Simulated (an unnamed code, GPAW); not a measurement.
# Second-order optical response of WS2 (model structure)

How strongly does WS2 (model structure) double the frequency of light? The cell was made here by substitution or stacking, whether or not such a phase is known. The cell is first relaxed with the unnamed code.

Method: DFT, LDA, plane-wave PAW (GPAW data sets), scalar-relativistic, independent-particle second-harmonic generation, in GPAW 26.7.0.

Most raw output is cut from this account.

## Step 1: The structure

The cell holds 3 atoms: 1 W and 2 S. Its edges and angles: a = 3.232 Å, b = 3.232 Å, c = 30.184 Å, α = 90.0°, β = 90.0°, γ = 120.0°. All Mo replaced by W in a single layer of MoS2. Vacuum lies along c. The height across the vacuum is the one that the program set for its solve, not the one typed.

## Step 2: Relaxation

Spectra hang on bond lengths, so the cell is first brought to its minimum.

This step: DFT, LDA, plane-wave PAW, default files, scalar-relativistic, relaxation (unnamed code).

File input.yaml:

```yaml
crystal:
  lattice:
    - [3.2316835169, 0.0, 0.0]
    - [-1.6158417585, 2.7987200227, 0.0]
    - [0.0, 0.0, 19.130296]
  atoms:
    - { symbol: W, position: [0.0, 0.0, 0.5] }
    - { symbol: S, position: [0.6666666667, 0.3333333333, 0.41656653] }
    - { symbol: S, position: [0.6666666667, 0.3333333333, 0.58343347] }
  periodic: [true, true, false]
kpoints:
  mp_grid: { grid: [8, 8, 1] }
scf:
  occupations: { method: fermi_dirac, width: 0.05 }
hamiltonian:
  xc: lda
output:
  forces: true
  stress: true
relax:
  f_tol: 0.02
  max_steps: 50
  cell: {}
```

Run with:

```bash
$ dft run input.yaml --threads 1 --pin off --max-ram 4096MiB --backend cpu --events-out ev --progress --plain --runs-dir out
```

Wall time 12 s (1 thread of Intel Xeon 6975P-C (Granite Rapids), shared host); peak memory 0.45 GiB.

With the open boundary the program solves in a cell lengthened to 30.2 Å along the normal; volumes below are of that cell.

Step by step:

| step | energy less that of the first step (eV) | largest force component (eV/Å) | volume (Å³) |
| --- | --- | --- | --- |
| 1 | 0.0000 | 1.3604 | 273.01 |
| 2 | -0.1848 | 0.7476 | 252.42 |
| 3 | -0.2112 | 0.1868 | 254.63 |
| 4 | -0.2129 | 0.0034 | 255.90 |
| 5 | -0.2131 | 0.0009 | 255.33 |
| 6* | -0.2126 | 0.0011 | 255.33 |

Relaxation steps marked * repeat the geometry before them on a plane-wave basis chosen anew for their cell, so energy and pressure can jump there.

The run keeps the 12 symmetry operations that it works with, so distortions that break them were not tested.

| cell as run | before | after | change |
| --- | --- | --- | --- |
| a (Å) | 3.232 | 3.125 | -3.3 % |
| b (Å) | 3.232 | 3.125 | -3.3 % |

The atoms that moved most (Å, along periodic axes as changes of fractional coordinates times the final cell, across vacuum about the mean position):

```
atom     dx     dy      dz  length
  S2  0.000  0.000   0.036   0.036
  S3  0.000  0.000  -0.036   0.036
```

Final coordinates:

```xyz
3
Lattice="3.1253 0.0000 0.0000 -1.5627 2.7066 0.0000 0.0000 0.0000 30.1844" Properties=species:S:1:pos:R:3
W     0.0000    0.0000    9.5651
S     1.5627    0.9022    8.0047
S     1.5627    0.9022   11.1256
```

The relaxation ends with a largest force component of 0.0011 eV/Å.

## Step 3: Ground state

First the ground state: is it a metal or has it a gap?

This step: DFT, LDA, plane-wave PAW (GPAW data sets), scalar-relativistic, ground state (GPAW 26.7.0).

The cell differs from the one that the last finished run ended in (c 30.184 → 19.130 Å).

File gs.py:

```python
from ase import Atoms
from ase.dft.bandgap import bandgap
from gpaw import GPAW, PW, FermiDirac

atoms = Atoms(['W', 'S', 'S'],
              cell=[[3.125306313551, 0.000000000000, 0.000000000000],
                    [-1.562653156775, 2.706594662143, 0.000000000000],
                    [0.000000000000, 0.000000000000, 19.130296000000]],
              scaled_positions=[[0.000000000000, 0.000000000000, 0.500000000000],
                                [0.666666666667, 0.333333333333, 0.418429732400],
                                [0.666666666667, 0.333333333333, 0.581570267600]],
              pbc=[True, True, False])
atoms.calc = GPAW(mode=PW(400), xc='LDA', kpts={'size': (8, 8, 1), 'gamma': True},
                  occupations=FermiDirac(0.05), maxiter=150, txt='gs.txt')
print('energy (eV)', atoms.get_potential_energy())
print('Fermi level (eV)', atoms.calc.get_fermi_level())
print('valence electrons', atoms.calc.get_number_of_electrons())
print('gap (eV)', bandgap(atoms.calc, output=None)[0])
print('direct gap (eV)', bandgap(atoms.calc, direct=True, output=None)[0])
atoms.calc.write('gs.gpw')
```

Run with:

```bash
$ OMP_NUM_THREADS=1 python gs.py
```

Read-outs, printed or worked out from the files:

- energy: -24.83 eV
- Fermi energy: -0.4550 eV
- gap on the k-mesh: 2.328 eV
- direct gap on the mesh: 2.454 eV
- electrons: 26

There is a gap, 2.33 eV on this mesh (points off the mesh can give less).

## Step 4: Momentum matrix elements

First the matrix elements, on the mesh without point-group folding.

This step: DFT, LDA, plane-wave PAW (GPAW data sets), scalar-relativistic, bands at fixed density, momentum matrix elements (GPAW 26.7.0).

File nlo.py:

```python
from ase.dft.bandgap import bandgap
from gpaw import GPAW, FermiDirac
from gpaw.nlopt.matrixel import make_nlodata

calc = GPAW('gs.gpw').fixed_density(kpts={'size': (24, 24, 1), 'gamma': True}, nbands=32, convergence={'bands': 26},
                                    occupations=FermiDirac(0.001), symmetry={'point_group': False, 'time_reversal': True}, txt='nlo.txt')
print('gap (eV)', bandgap(calc, output=None)[0])
print('direct gap (eV)', bandgap(calc, direct=True, output=None)[0])
print('top band over the Fermi level (eV)', min(calc.get_eigenvalues(kpt=k)[25] for k in range(len(calc.get_ibz_k_points()))) - calc.get_fermi_level())
calc.write('nlo.gpw', mode='all')
make_nlodata('nlo.gpw', ni=0, nf=26).write('mml.npz')
```

Run with:

```bash
$ OMP_NUM_THREADS=1 python nlo.py
```

Read-outs, printed or worked out from the files:

```
direct gap on the mesh : 1.988 eV
```

## Step 5: Second-harmonic generation

The second-order response, which needs sums over three bands.

This step: DFT, LDA, plane-wave PAW (GPAW data sets), scalar-relativistic, independent-particle second-harmonic generation (GPAW 26.7.0).

File shg.py:

```python
import numpy as np
from gpaw.mpi import world
from gpaw.nlopt.basic import NLOData
from gpaw.nlopt.shg import get_shg

nlodata = NLOData.load('mml.npz', comm=world)
w = np.linspace(0.05, 6, 121)
for pol in ['xxy']:
    x = get_shg(nlodata, freqs=w, eta=0.05, pol=pol, eshift=1.0, gauge='lg', out_name=f'shg_{pol}.npy')
    np.savetxt(f'shg_{pol}.txt', np.c_[w, x[1].real * 1e12, x[1].imag * 1e12], fmt='%.5g', header='eV, Re and Im chi(2) in pm/V')
```

Run with:

```bash
$ OMP_NUM_THREADS=1 python shg.py
```

This step gave:

```
largest chi(2) component at low energy : 34.19 nm pm/V
largest chi(2) at a resonance          : 484.8 nm pm/V
```

|χ(2)(−2ω;ω,ω)|, xxy against pump photon energy:

```csv
pump photon energy (eV),"|χ(2)(−2ω;ω,ω)|, xxy (nm pm/V)"
0.2,34.8
0.4,36.8
0.6,40.6
0.8,47.1
1.0,58.1
1.2,79.0
1.4,133
1.6,198
1.8,210
2.0,389
2.2,266
2.4,89.5
2.6,399
2.8,374
3.0,259
3.2,280
3.4,126
3.6,177
3.8,408
4.0,140
4.2,231
4.4,231
4.6,218
4.8,176
5.0,164
5.2,135
5.4,93.8
5.6,249
5.8,103
6.0,70.9
```

## Step 6: Shift current

Without inversion, absorption moves charge within the cell, which gives a direct current under uniform light.

This step: DFT, LDA, plane-wave PAW (GPAW data sets), scalar-relativistic, independent-particle shift current (GPAW 26.7.0).

File shift.py:

```python
import numpy as np
from ase.units import Ha
from gpaw.mpi import world
from gpaw.nlopt.basic import NLOData
from gpaw.nlopt.shift import get_shift

nlodata = NLOData.load('mml.npz', comm=world)
w = np.linspace(0.0, 8, 121)
for pol in ['xxy']:
    x = get_shift(nlodata, freqs=w, eta=0.05, pol=pol, eshift=1.0 / Ha, Etol=0.01, out_name=f'shift_{pol}.npy')
    np.savetxt(f'shift_{pol}.txt', np.c_[w, x[1].real * 1e6], fmt='%.5g', header='eV, sigma in uA/V^2')
```

Run with:

```bash
$ OMP_NUM_THREADS=1 python shift.py
```

Numbers from this step:

```
largest shift conductivity in size : 58.47 nm uA/V²
```

Table of shift-current conductivity, xxy by photon energy:

```
photon energy (eV)  shift-current conductivity, xxy (nm uA/V²)
               0.0                                           0
               0.5                                      0.0129
               1.0                                      0.0295
               1.5                                      0.0561
               2.0                                       0.110
               2.5                                       0.271
               3.0                                        4.70
               3.5                                        7.38
               4.0                                        25.7
               4.5                                        12.5
               5.0                                       -47.9
               5.5                                        7.31
               6.0                                        9.54
               6.5                                       -3.56
               7.0                                       -6.28
               7.5                                       -13.6
               8.0                                       -18.0
```

## Step 7: Summary of results

| Quantity | Value |
| --- | --- |
| largest chi(2) component at low energy (second-harmonic generation, xxy, scissors 1 eV) | 34.2 nm pm/V |
| largest shift conductivity in size (shift current, scissors 1 eV) | 58.5 nm uA/V² |

The largest component at low energy is 34.2 nm pm/V with a scissors shift of 1 eV; the highest resonance of the components run reaches 485 nm pm/V on the program's fine grid, a height that hangs on mesh and broadening. Heights and fine structure depend on the k-mesh and the broadening typed. These are independent-particle sums without local fields or excitons; the scissors shift is typed, and χ(2) falls as the gap grows. The scripts print values over the cell's volume; the tables give them times the cell height, 1.91 nm. Spin-orbit coupling is left out although heavy atoms are present. Besides steps told in other documents, this task had 1 run with a known fault of program or setting; those not told in a step above aren't shown.

[Machine, clock and banner lines and Python warnings are left out of the logs.]

[Logs are printed without paths, hosts, clocks, repeated set-up lines and the standing remarks that a program may print on its own settings, such as how far it seeks lower states.]

[Hosts, paths, dates, database ids (printed as entryN), source tags and the programs' standing remarks are cut or masked in the printed files.]
